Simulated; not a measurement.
**Mo_Al (0) in a 72-atom cell of AlN (P6_3mc)**

Wanted: the geometry of Mo_Al at charge 0 in AlN (P6_3mc), and the states that it brings. We take a cell of 72 host atoms with 1 Al taken out and 1 Mo put in.

Program: an electronic-structure code. Level of theory: plane-wave PAW DFT, r2SCAN; relaxation and single points of a defect supercell. Results are calculated unless marked as measured.

**1. Starting point**

The cell holds 72 atoms: 35 Al, 36 N and 1 Mo. Its edges and angles: a = 9.320 Å, b = 9.320 Å, c = 9.956 Å, α = 90.0°, β = 90.0°, γ = 120.0°. It derives from AlN (space group P6_3mc). Nearest the centre at fractional (0.444, 0.556, 0.500): Mo34 at 0.00 Å, N11 at 1.89 Å, N43 at 1.89 Å, N35 at 1.89 Å, N40 at 1.90 Å, Al9 at 3.07 Å, Al13 at 3.07 Å, Al41 at 3.07 Å.

Structure file:

```xyz
72
Lattice="9.3196 0.0000 0.0000 -4.6598 8.0710 0.0000 0.0000 0.0000 9.9565" Properties=species:S:1:pos:R:3 pbc="T T T"
Al    1.5533    0.8968    2.4852
Al    0.0000    1.7936    4.9743
N     1.5533    0.8968    4.3848
N     0.0000    1.7936    1.8957
Al    1.5533    0.8968    7.4634
Al    0.0000    1.7936    9.9525
N     1.5533    0.8968    9.3631
N     0.0000    1.7936    6.8739
Al    0.0000    3.5871    2.4852
Al   -1.5533    4.4839    4.9743
N     0.0000    3.5871    4.3848
N    -1.5533    4.4839    1.8957
Al    0.0000    3.5871    7.4634
Al   -1.5533    4.4839    9.9525
N     0.0000    3.5871    9.3631
N    -1.5533    4.4839    6.8739
Al   -1.5533    6.2774    2.4852
Al   -3.1065    7.1742    4.9743
N    -1.5533    6.2774    4.3848
N    -3.1065    7.1742    1.8957
Al   -1.5533    6.2774    7.4634
Al   -3.1065    7.1742    9.9525
N    -1.5533    6.2774    9.3631
N    -3.1065    7.1742    6.8739
Al    4.6598    0.8968    2.4852
Al    3.1065    1.7936    4.9743
N     4.6598    0.8968    4.3848
N     3.1065    1.7936    1.8957
Al    4.6598    0.8968    7.4634
Al    3.1065    1.7936    9.9525
N     4.6598    0.8968    9.3631
N     3.1065    1.7936    6.8739
Al    3.1065    3.5871    2.4852
Mo    1.5533    4.4839    4.9743
N     3.1065    3.5871    4.3848
N     1.5533    4.4839    1.8957
Al    3.1065    3.5871    7.4634
Al    1.5533    4.4839    9.9525
N     3.1065    3.5871    9.3631
N     1.5533    4.4839    6.8739
Al    1.5533    6.2774    2.4852
Al    0.0000    7.1742    4.9743
N     1.5533    6.2774    4.3848
N     0.0000    7.1742    1.8957
Al    1.5533    6.2774    7.4634
Al    0.0000    7.1742    9.9525
N     1.5533    6.2774    9.3631
N     0.0000    7.1742    6.8739
Al    7.7663    0.8968    2.4852
Al    6.2130    1.7936    4.9743
N     7.7663    0.8968    4.3848
N     6.2130    1.7936    1.8957
Al    7.7663    0.8968    7.4634
Al    6.2130    1.7936    9.9525
N     7.7663    0.8968    9.3631
N     6.2130    1.7936    6.8739
Al    6.2130    3.5871    2.4852
Al    4.6598    4.4839    4.9743
N     6.2130    3.5871    4.3848
N     4.6598    4.4839    1.8957
Al    6.2130    3.5871    7.4634
Al    4.6598    4.4839    9.9525
N     6.2130    3.5871    9.3631
N     4.6598    4.4839    6.8739
Al    4.6598    6.2774    2.4852
Al    3.1065    7.1742    4.9743
N     4.6598    6.2774    4.3848
N     3.1065    7.1742    1.8957
Al    4.6598    6.2774    7.4634
Al    3.1065    7.1742    9.9525
N     4.6598    6.2774    9.3631
N     3.1065    7.1742    6.8739
```

The host's dielectric constants go in as inputs: (4.49, 4.49, 4.72) for the electrons alone, (8.15, 8.15, 9.65) with the ions, computed on the host (DFPT, PBEsol, on the r2SCAN cell), and a cell off the functional's own equilibrium shifts the ionic part.

The cell's shortest repeat is 9.3 Å.

The run is spin-polarised, with the moment locked to 3 μB.

**2. Geometry, r2SCAN**

Random displacements of about 0.05 Å break the site symmetry at the start, so that the relaxation can reach a distorted minimum if there is one. Forces are taken at one point at (¼, ¼, ¼). The moment is locked at 3 μB to get this spin state; other moments, where tried, are runs of their own.

Input file q0_M3.relax/input.yaml:

```yaml
crystal:
  lattice:
    - [9.31956554, 9.0e-08, 0.0]
    - [-4.65978284, 8.07098046, 0.0]
    - [0.0, 0.0, 9.95647772]
  atoms:
    - { symbol: Al, position: [0.22222222, 0.11111111, 0.24960167] }
    - { symbol: Al, position: [0.11111111, 0.22222222, 0.49960167] }
    - { symbol: "N", position: [0.22222222, 0.11111111, 0.44039833] }
    - { symbol: "N", position: [0.11111111, 0.22222222, 0.19039833] }
    - { symbol: Al, position: [0.22222222, 0.11111111, 0.74960167] }
    - { symbol: Al, position: [0.11111111, 0.22222222, 0.99960167] }
    - { symbol: "N", position: [0.22222222, 0.11111111, 0.94039833] }
    - { symbol: "N", position: [0.11111111, 0.22222222, 0.69039833] }
    - { symbol: Al, position: [0.22222222, 0.44444444, 0.24960167] }
    - { symbol: Al, position: [0.11111111, 0.55555556, 0.49960167] }
    - { symbol: "N", position: [0.22222222, 0.44444444, 0.44039833] }
    - { symbol: "N", position: [0.11111111, 0.55555556, 0.19039833] }
    - { symbol: Al, position: [0.22222222, 0.44444444, 0.74960167] }
    - { symbol: Al, position: [0.11111111, 0.55555556, 0.99960167] }
    - { symbol: "N", position: [0.22222222, 0.44444444, 0.94039833] }
    - { symbol: "N", position: [0.11111111, 0.55555556, 0.69039833] }
    - { symbol: Al, position: [0.22222222, 0.77777778, 0.24960167] }
    - { symbol: Al, position: [0.11111111, 0.88888889, 0.49960167] }
    - { symbol: "N", position: [0.22222222, 0.77777778, 0.44039833] }
    - { symbol: "N", position: [0.11111111, 0.88888889, 0.19039833] }
    - { symbol: Al, position: [0.22222222, 0.77777778, 0.74960167] }
    - { symbol: Al, position: [0.11111111, 0.88888889, 0.99960167] }
    - { symbol: "N", position: [0.22222222, 0.77777778, 0.94039833] }
    - { symbol: "N", position: [0.11111111, 0.88888889, 0.69039833] }
    - { symbol: Al, position: [0.55555556, 0.11111111, 0.24960167] }
    - { symbol: Al, position: [0.44444444, 0.22222222, 0.49960167] }
    - { symbol: "N", position: [0.55555556, 0.11111111, 0.44039833] }
    - { symbol: "N", position: [0.44444444, 0.22222222, 0.19039833] }
    - { symbol: Al, position: [0.55555556, 0.11111111, 0.74960167] }
    - { symbol: Al, position: [0.44444444, 0.22222222, 0.99960167] }
    - { symbol: "N", position: [0.55555556, 0.11111111, 0.94039833] }
    - { symbol: "N", position: [0.44444444, 0.22222222, 0.69039833] }
    - { symbol: Al, position: [0.55555556, 0.44444444, 0.24960167] }
    - { symbol: Mo, position: [0.44444444, 0.55555556, 0.49960167], spin: 3.0 }
    - { symbol: "N", position: [0.55555556, 0.44444444, 0.44039833] }
    - { symbol: "N", position: [0.44444444, 0.55555556, 0.19039833] }
    - { symbol: Al, position: [0.55555556, 0.44444444, 0.74960167] }
    - { symbol: Al, position: [0.44444444, 0.55555556, 0.99960167] }
    - { symbol: "N", position: [0.55555556, 0.44444444, 0.94039833] }
    - { symbol: "N", position: [0.44444444, 0.55555556, 0.69039833] }
    - { symbol: Al, position: [0.55555556, 0.77777778, 0.24960167] }
    - { symbol: Al, position: [0.44444444, 0.88888889, 0.49960167] }
    - { symbol: "N", position: [0.55555556, 0.77777778, 0.44039833] }
    - { symbol: "N", position: [0.44444444, 0.88888889, 0.19039833] }
    - { symbol: Al, position: [0.55555556, 0.77777778, 0.74960167] }
    - { symbol: Al, position: [0.44444444, 0.88888889, 0.99960167] }
    - { symbol: "N", position: [0.55555556, 0.77777778, 0.94039833] }
    - { symbol: "N", position: [0.44444444, 0.88888889, 0.69039833] }
    - { symbol: Al, position: [0.88888889, 0.11111111, 0.24960167] }
    - { symbol: Al, position: [0.77777778, 0.22222222, 0.49960167] }
    - { symbol: "N", position: [0.88888889, 0.11111111, 0.44039833] }
    - { symbol: "N", position: [0.77777778, 0.22222222, 0.19039833] }
    - { symbol: Al, position: [0.88888889, 0.11111111, 0.74960167] }
    - { symbol: Al, position: [0.77777778, 0.22222222, 0.99960167] }
    - { symbol: "N", position: [0.88888889, 0.11111111, 0.94039833] }
    - { symbol: "N", position: [0.77777778, 0.22222222, 0.69039833] }
    - { symbol: Al, position: [0.88888889, 0.44444444, 0.24960167] }
    - { symbol: Al, position: [0.77777778, 0.55555556, 0.49960167] }
    - { symbol: "N", position: [0.88888889, 0.44444444, 0.44039833] }
    - { symbol: "N", position: [0.77777778, 0.55555556, 0.19039833] }
    - { symbol: Al, position: [0.88888889, 0.44444444, 0.74960167] }
    - { symbol: Al, position: [0.77777778, 0.55555556, 0.99960167] }
    - { symbol: "N", position: [0.88888889, 0.44444444, 0.94039833] }
    - { symbol: "N", position: [0.77777778, 0.55555556, 0.69039833] }
    - { symbol: Al, position: [0.88888889, 0.77777778, 0.24960167] }
    - { symbol: Al, position: [0.77777778, 0.88888889, 0.49960167] }
    - { symbol: "N", position: [0.88888889, 0.77777778, 0.44039833] }
    - { symbol: "N", position: [0.77777778, 0.88888889, 0.19039833] }
    - { symbol: Al, position: [0.88888889, 0.77777778, 0.74960167] }
    - { symbol: Al, position: [0.77777778, 0.88888889, 0.99960167] }
    - { symbol: "N", position: [0.88888889, 0.77777778, 0.94039833] }
    - { symbol: "N", position: [0.77777778, 0.88888889, 0.69039833] }
  host:
    repeats: [3, 3, 2]
    atoms:
      - { symbol: Al, position: [0.66666667, 0.33333333, 0.49920333] }
      - { symbol: Al, position: [0.33333333, 0.66666667, 0.99920333] }
      - { symbol: "N", position: [0.66666667, 0.33333333, 0.88079667] }
      - { symbol: "N", position: [0.33333333, 0.66666667, 0.38079667] }
basis:
  ecutwfc: 500
  xc_grid: 2
hamiltonian:
  xc: r2scan
  pseudopotentials: { kind: paw, paw: { folder: soft_1 } }
kpoints:
  mp_grid: { grid: [1, 1, 1], shift: [0.25, 0.25, 0.25] }
magnetization:
  spin_polarized: true
  initial_magnetization: 3
  spin_locking: { lock_magnetization: hard }
scf:
  occupations: { method: fixed }
  max_iter: 60
output:
  forces: true
  charged_corrections:
    epsilon: [4.49, 4.49, 4.72]
    static_epsilon: [8.15, 8.15, 9.65]
    defect_position: [0.444444, 0.555556, 0.499602]
relax:
  f_tol: 0.02
  max_steps: 80
  random_displacement: { amplitude: 0.05, seed: 2642 }
checkpoint:
  write: "../q0_M3.relax.run"
  compress: false
  write_wavefunctions: true
  write_every: 100000
```

The run is started by

```bash
> dft run input.yaml --threads 4 --pin off --max-ram 15073MiB --backend cpu --events-out ev --progress --plain --runs-dir out
```

Numbers of over 12 decimals in the logs are rounded to 6 here.

Output:

```text
[... repeated set-up lines and file paths are left out, and long positions are rounded to six places ...]
Warning: This run holds its total moment fixed (magnetization.spin_locking.lock_magnetization: hard) and mixes its density by anderson or broyden (scf.mixing.algorithm, typed or taken by auto). [...]
Engine: dft, aarch64-unknown-linux-gnu
Pseudopotentials: kind: paw
Pseudopotential: Al, paw, valence charge 3, recommended cutoff 500 eV (meta_gga), soft_1/Al.paw
Pseudopotential: N, paw, valence charge 5, recommended cutoff 500 eV (meta_gga), soft_1/N.paw
Pseudopotential: Mo, paw, valence charge 14, recommended cutoff 500 eV (meta_gga), soft_1/Mo.paw
Functional definition: r2SCAN
  parameter k0 = 0.174
  parameter k1 = 0.065
  parameter a1 = 4.9479
  exchange = r2scan_x(k0 = k0, k1 = k1, a1 = a1)
  correlation = r2scan_c
Crystal: 72 atoms, lattice volume = 748.907 Å³
Basis set: ecut = 500 eV, 18913 PW (Γ), exchange–correlation on 144×144×150 points (8 copies of the dense FFT grid, shifted against one another)
Bands: 223, of which v1, the nominal top of the filled ones, is band 150 counted from 1 (149 counted from 0)
Symmetry: 1 space group operations
k-points: 1
Non-local potential: Al, projectors of the file, l = 0: 2, l = 1: 2, l = 2: 1
Non-local potential: N, projectors of the file, l = 0: 2, l = 1: 2, l = 2: 1
Non-local potential: Mo, projectors of the file, l = 0: 3, l = 1: 2, l = 2: 2, l = 3: 1
PAW form: soft (Blöchl's): semilocal exchange-correlation on the pseudo side does not see the compensation charge
PAW frozen core: Al, regenerated for the run's functional (the file was generated under x = pbe(κ = 0.804, μ = 0.219515), c = pbe(β = 0.066725))
PAW frozen core: N, regenerated for the run's functional (the file was generated under x = pbe(κ = 0.804, μ = 0.219515), c = pbe(β = 0.066725))
PAW frozen core: Mo, regenerated for the run's functional (the file was generated under x = pbe(κ = 0.804, μ = 0.219515), c = pbe(β = 0.066725))
PAW one-centre angular grid: Al, 302 points (default); XC on 160 Gauss nodes
PAW one-centre angular grid: N, 302 points (default); XC on 160 Gauss nodes
PAW one-centre angular grid: Mo, 590 points (default); XC on 160 Gauss nodes
Initial density: superposition of atomic densities (chi_scale 0.1, normalization cell, long waves kept (reshape's long-wave potential 0.06 eV rms))
Starting moments: Σ|m| = 3 μB on 1 of 72 sites
Initial wavefunctions: pseudopotential atomic-orbital guess
Functional: x = r2scan, c = r2scan; τ floored in thin density (d = 2e-4 eV/Å³)
SCF iter   1: F=—  HF=-37880.641440 eV  |F-HF|=—  |Δ(HF+E_count)|=         —  Δρ=7.07e-2 (↑7.07e-2 ↓6.86e-2)  dr2=1.72e2  dr2_τ=5.07e0  dr2_m=1.27e0  M=3.000 μB ∫|m|=3.105 μB  β_m=1.20  ethr=3.10e-3  ⟨swp⟩=4.5  Hψ=1457  notcnv=0  defer=135
preconditioner: auto → Resta (q_TF=auto, 2.341 Å⁻¹)  ε∞=3.4  [insulator: Δε(μ)=0.109 eV  Ē_g=15.039 eV  n_scr=162 (ndim 8)  ℏωp=23.1 eV  f_vac=0.000  ε∞_Penn≈3.4]
spin=Collinear: Resta preconditioning applied to the charge; magnetization (m = ρ↑ − ρ↓) channel mixes plain (no charge-response kernel on spin).
SCF iter   2: F=—  HF=-37847.424364 eV  |F-HF|=—  |Δ(HF+E_count)|=    3.32e1  Δρ=3.51e-2 (↑3.51e-2 ↓3.51e-2)  dr2=4.49e1  dr2_τ=4.22e-1  dr2_m=5.24e-2  M=3.000 μB ∫|m|=3.155 μB  β_m=1.20  ethr=3.10e-3  ⟨swp⟩=3.0  Hψ=779  notcnv=0  defer=140  κ⁻¹=1.0e0(r=1)
SCF iter   3: F=—  HF=-37842.986168 eV  |F-HF|=—  |Δ(HF+E_count)|=    4.44e0  Δρ=1.82e-2 (↑1.78e-2 ↓1.82e-2)  dr2=6.42e0  dr2_τ=6.18e-2  dr2_m=3.23e-2  M=3.000 μB ∫|m|=3.194 μB  β_m=1.20  ethr=3.10e-3  ⟨swp⟩=2.0  Hψ=684  notcnv=0  defer=140  κ⁻¹=7.3e-2(r=2)
SCF iter   4: F=—  HF=-37843.661417 eV  |F-HF|=—  |Δ(HF+E_count)|=   6.75e-1  Δρ=1.20e-2 (↑1.20e-2 ↓1.20e-2)  dr2=2.18e0  dr2_τ=3.21e-2  dr2_m=1.52e-3  M=3.000 μB ∫|m|=3.157 μB  β_m=1.20  ethr=2.15e-3  ⟨swp⟩=2.0  Hψ=468  notcnv=0  defer=141  κ⁻¹=7.9e-3(r=3)
SCF iter   5: F=—  HF=-37843.859855 eV  |F-HF|=—  |Δ(HF+E_count)|=   1.98e-1  Δρ=2.74e-3 (↑2.74e-3 ↓2.66e-3)  dr2=1.46e-1  dr2_τ=2.27e-3  dr2_m=1.14e-3  M=3.000 μB ∫|m|=3.137 μB  β_m=1.20  ethr=7.28e-4  ⟨swp⟩=2.0  Hψ=318  notcnv=0  defer=141  κ⁻¹=9.3e-4(r=4)
SCF iter   6: F=—  HF=-37843.875580 eV  |F-HF|=—  |Δ(HF+E_count)|=   1.57e-2  Δρ=1.03e-3 (↑9.00e-4 ↓1.03e-3)  dr2=1.47e-2  dr2_τ=4.82e-4  dr2_m=7.85e-4  M=3.000 μB ∫|m|=3.140 μB  β_m=1.20  ethr=4.90e-5  ⟨swp⟩=2.5  Hψ=541  notcnv=0  defer=143  κ⁻¹=5.5e-4(r=5)
SCF iter   7: F=—  HF=-37843.880892 eV  |F-HF|=—  |Δ(HF+E_count)|=   5.31e-3  Δρ=6.09e-4 (↑6.09e-4 ↓6.02e-4)  dr2=5.23e-3  dr2_τ=1.04e-4  dr2_m=2.81e-5  M=3.000 μB ∫|m|=3.137 μB  β_m=1.20  ethr=4.91e-6  ⟨swp⟩=3.0  Hψ=612  notcnv=0  defer=143  κ⁻¹=1.8e-5(r=6)
SCF iter   8: F=—  HF=-37843.880966 eV  |F-HF|=—  |Δ(HF+E_count)|=   7.37e-5  Δρ=2.95e-4 (↑2.92e-4 ↓2.95e-4)  dr2=1.43e-3  dr2_τ=2.81e-5  dr2_m=1.03e-5  M=3.000 μB ∫|m|=3.134 μB  β_m=1.20  ethr=1.75e-6  ⟨swp⟩=2.0  Hψ=682  notcnv=0  defer=143  κ⁻¹=6.9e-6(r=7)
SCF iter   9: F=—  HF=-37843.881292 eV  |F-HF|=—  |Δ(HF+E_count)|=   3.26e-4  Δρ=1.11e-4 (↑9.70e-5 ↓1.11e-4)  dr2=2.74e-4  dr2_τ=2.63e-6  dr2_m=2.20e-6  M=3.000 μB ∫|m|=3.134 μB  β_m=1.20  ethr=4.80e-7  ⟨swp⟩=2.0  Hψ=612  notcnv=0  defer=143  κ⁻¹=1.2e-6(r=8)
[...]
relax step   5: F+E_penalty+E_count = -37847.80003996 eV  Δ(F+E_penalty+E_count) = -1.362e-2 eV  max|allowed force component| = 8.299e-2 eV/Å  Δτ_max = 0.0136 Å  (7 SCF iters, dr2 threshold 4.25e-6 eV, accepted)
relax step   6: F+E_penalty+E_count = -37847.78539014 eV  Δ(F+E_penalty+E_count) = +1.465e-2 eV  max|allowed force component| = 2.329e-1 eV/Å  Δτ_max = 0.0598 Å  (11 SCF iters, dr2 threshold 4.30e-7 eV, rejected (line search))
relax step   7: F+E_penalty+E_count = -37847.80182490 eV  Δ(F+E_penalty+E_count) = -1.785e-3 eV  max|allowed force component| = 4.573e-2 eV/Å  Δτ_max = 0.0172 Å  (11 SCF iters, accepted)
[...]
relax step   8: F+E_penalty+E_count = -37847.80219352 eV  Δ(F+E_penalty+E_count) = -3.686e-4 eV  max|allowed force component| = 1.411e-2 eV/Å  Δτ_max = 0.0071 Å  (7 SCF iters, accepted)
NSCF: frozen V_eff on 1 k-points
the band table was solved once a step of the walk had ended and its energy, with any forces and stress, was formed, with the checks that follow a solve (2425 applications of the Hamiltonian). They found nothing against the state; [...]
iter 1 solved again at ethr=2.50e-11 eV; its pass at ethr=3.10e-3 eV (dr2=7.47e-8 eV) is discarded
SCF iter   1: F=—  HF=-37847.802193 eV  |F-HF|=—  |Δ(HF+E_count)|=         —  Δρ=2.35e-6 (↑2.15e-6 ↓2.35e-6)  dr2=7.49e-8  dr2_τ=1.43e-9  dr2_m=1.23e-9  M=3.000 μB ∫|m|=3.175 μB  β_m=1.20  ethr=2.50e-11  ⟨swp⟩=1.0  Hψ=1242  notcnv=0
SCF iter   2: F=-37847.802194 eV  HF=-37847.802193 eV  |F-HF|=2.85e-8  |Δ(HF+E_count)|=   2.69e-8  Δρ=1.64e-6 (↑1.56e-6 ↓1.64e-6)  dr2=3.92e-8  dr2_τ=5.72e-10  dr2_m=8.10e-11  M=3.000 μB ∫|m|=3.175 μB  ethr=2.50e-11  ⟨swp⟩=3.0  Hψ=908  notcnv=0
SCF 9 converged in 2 iterations: F = -37847.802194 eV  dr2 = 3.92e-8
NSCF: frozen V_eff on 1 k-points
the band table was solved once a step of the walk had ended and its energy, with any forces and stress, was formed, with the checks that follow a solve (1587 applications of the Hamiltonian). They found nothing against the state; [...]
SCF converged after 2 iterations
Stability not checked: this state was not tested for a lower state beside it, because the mixer in use, unlike msr1, does not test its closes by its own steps (another_mixer; see scf.mixing.algorithm and scf.lower_state_search)
Magnetization: 3.0000 μB (151.0000 up, 148.0000 down)
Absolute magnetization: 3.1795 μB (∫|ρ↑−ρ↓|, with the PAW one-centre terms)
Spin contamination: 0.0155 ħ² per cell (⟨S²⟩ above its minimum at these occupations)
Per-site moments (μB) at R_I (Å): [(5.397773110133943e-6, 0.776143), (0.00343464, 0.761892), (-0.000427448, 0.777135), [... 69 left out ...]
Free energy (F): -37847.802194 eV
Harris-Foulkes:  -37847.802193 eV  (|F-HF|=2.85e-8)
Internal energy: -37847.802194 eV  (E = F + TS)
E sigma→0 (E₀):  -37847.802194 eV
Fermi energy:    10.320322 (↑ 10.320322, ↓ 6.925268) eV
--- Per-component energies (eV) ---
  E_band       = 245.382793
  E_kinetic    = 6085.308477
  E_local      = -9287.648172  (includes V_loc(G=0)·N_el)
  E_nonlocal   = 1714.586652
  E_hartree    = 3498.970662
  E_xc         = -3603.809742
  E_vxc        = -4459.490025  (∫ρ·V_xc dr)
  E_paw        = -24535.073591  (= ΣΔE_a)
  E_vpaw       = -1046.673292  (= ΣTr[D̂ρ^β])
  E_aug_tail   = 0.000402  (compensation charges beyond the density's cutoff)
  E_vtau       = 241.355897  (kinetic-family band-sum trace: ∫τ·v_τ [+ j·A + Jᵃ·Aᵃ] dr)
  E_ewald      = -11716.747562
  E_core_change = -3.389317  (= ΣΔE_core)
  E_smearing   = -0.000000  (= −TS)
  E_closure    = 0.000000  (closes the sum)
  Σ components = -37847.802194   (vs F -37847.802194, Δ=0.00e0)
--- Forces (eV/Å), atoms counted from 1 ---
  atom   1  Al    -0.00145167    -0.00275340     0.00007777
  atom   2  Al    -0.00183597     0.00546773     0.00076551
  [... 6 atoms left out ...]
  atom   9  Al    -0.00487446    -0.00442191     0.00006467
  [... 1 atom left out ...]
  atom  11  N      0.00301854    -0.00147781    -0.00511106
  [... 1 atom left out ...]
  atom  13  Al     0.00302653     0.00305312    -0.00195543
  [... 20 atoms left out ...]
  atom  34  Mo    -0.00353151    -0.01342741    -0.00593037
  atom  35  N     -0.00593074    -0.00096343     0.00647583
  [... 1 atom left out ...]
  atom  37  Al    -0.01120858    -0.00002604    -0.00117717
  [... 2 atoms left out ...]
  atom  40  N      0.00709172     0.00020047     0.00305735
  atom  41  Al    -0.00008223     0.00623605    -0.00644327
  [... 1 atom left out ...]
  atom  43  N     -0.00043765     0.00856155    -0.00139631
  [... 1 atom left out ...]
  atom  45  Al     0.00228828    -0.00600123    -0.00139910
  [... 27 atoms left out ...]
  max |Σ_I F_I| component: 1.03e-2 eV/Å
--- Band table (eV) ---
  k-point 0 ↑: bands = ["-54.1675", "-27.7936", "-27.7794", "-27.6767", [... 215 left out ...] "18.0668", "18.1209", "18.2109", "18.2741"]
  k-point 0 ↓: bands = ["-52.4295", "-26.0370", "-25.9350", "-25.3952", [... 215 left out ...] "18.1231", "18.1727", "18.2633", "18.3348"]
--- Relaxed structure (8 steps of the walk, 7 accepted, 0 SCFs on fresh bases) ---
  F+E_penalty+E_count = -37847.80219352 eV   max|allowed force component| = 1.411e-2 eV/Å
  atoms:
    - { symbol: Al, position: [0.221991, 0.111116, 0.249600] }
    - { symbol: Al, position: [0.106987, 0.219155, 0.500527] }
    [... 6 atoms left out ...]
    - { symbol: Al, position: [0.217318, 0.442023, 0.249249] }
    [... 1 atom left out ...]
    - { symbol: N, position: [0.202345, 0.433817, 0.437219] }
    [... 1 atom left out ...]
    - { symbol: Al, position: [0.219077, 0.443259, 0.752245] }
    [... 20 atoms left out ...]
    - { symbol: Mo, position: [0.455829, 0.563169, 0.493865] }
    - { symbol: N, position: [0.563758, 0.432788, 0.432476] }
    [... 1 atom left out ...]
    - { symbol: Al, position: [0.556446, 0.445072, 0.752257] }
    [... 2 atoms left out ...]
    - { symbol: N, position: [0.442858, 0.555819, 0.701079] }
    - { symbol: Al, position: [0.558263, 0.784078, 0.244831] }
    [... 1 atom left out ...]
    - { symbol: N, position: [0.565862, 0.801249, 0.433331] }
    [... 1 atom left out ...]
    - { symbol: Al, position: [0.556989, 0.780048, 0.752644] }
    [... 27 atoms left out ...]
```

Elapsed: 4.3 min, on 4 threads of Arm Neoverse V1, shared host; peak memory 2.8 GiB; 17 min of CPU time.

[end of part 1 of 2]

[Logs are printed without paths, hosts, clocks, repeated set-up lines and the standing remarks that a program may print on its own settings, such as how far it seeks lower states.]

[Hosts, paths, dates, database ids (printed as entryN), source tags and the programs' standing remarks are cut or masked in the printed files.]

[A defect's name tells the site on which it was built; relaxed atoms can leave that site.]

[For some hosts the program warned that the k-mesh of the response run may be too coarse for force constants and the static dielectric constant; such warnings are not shown here.]
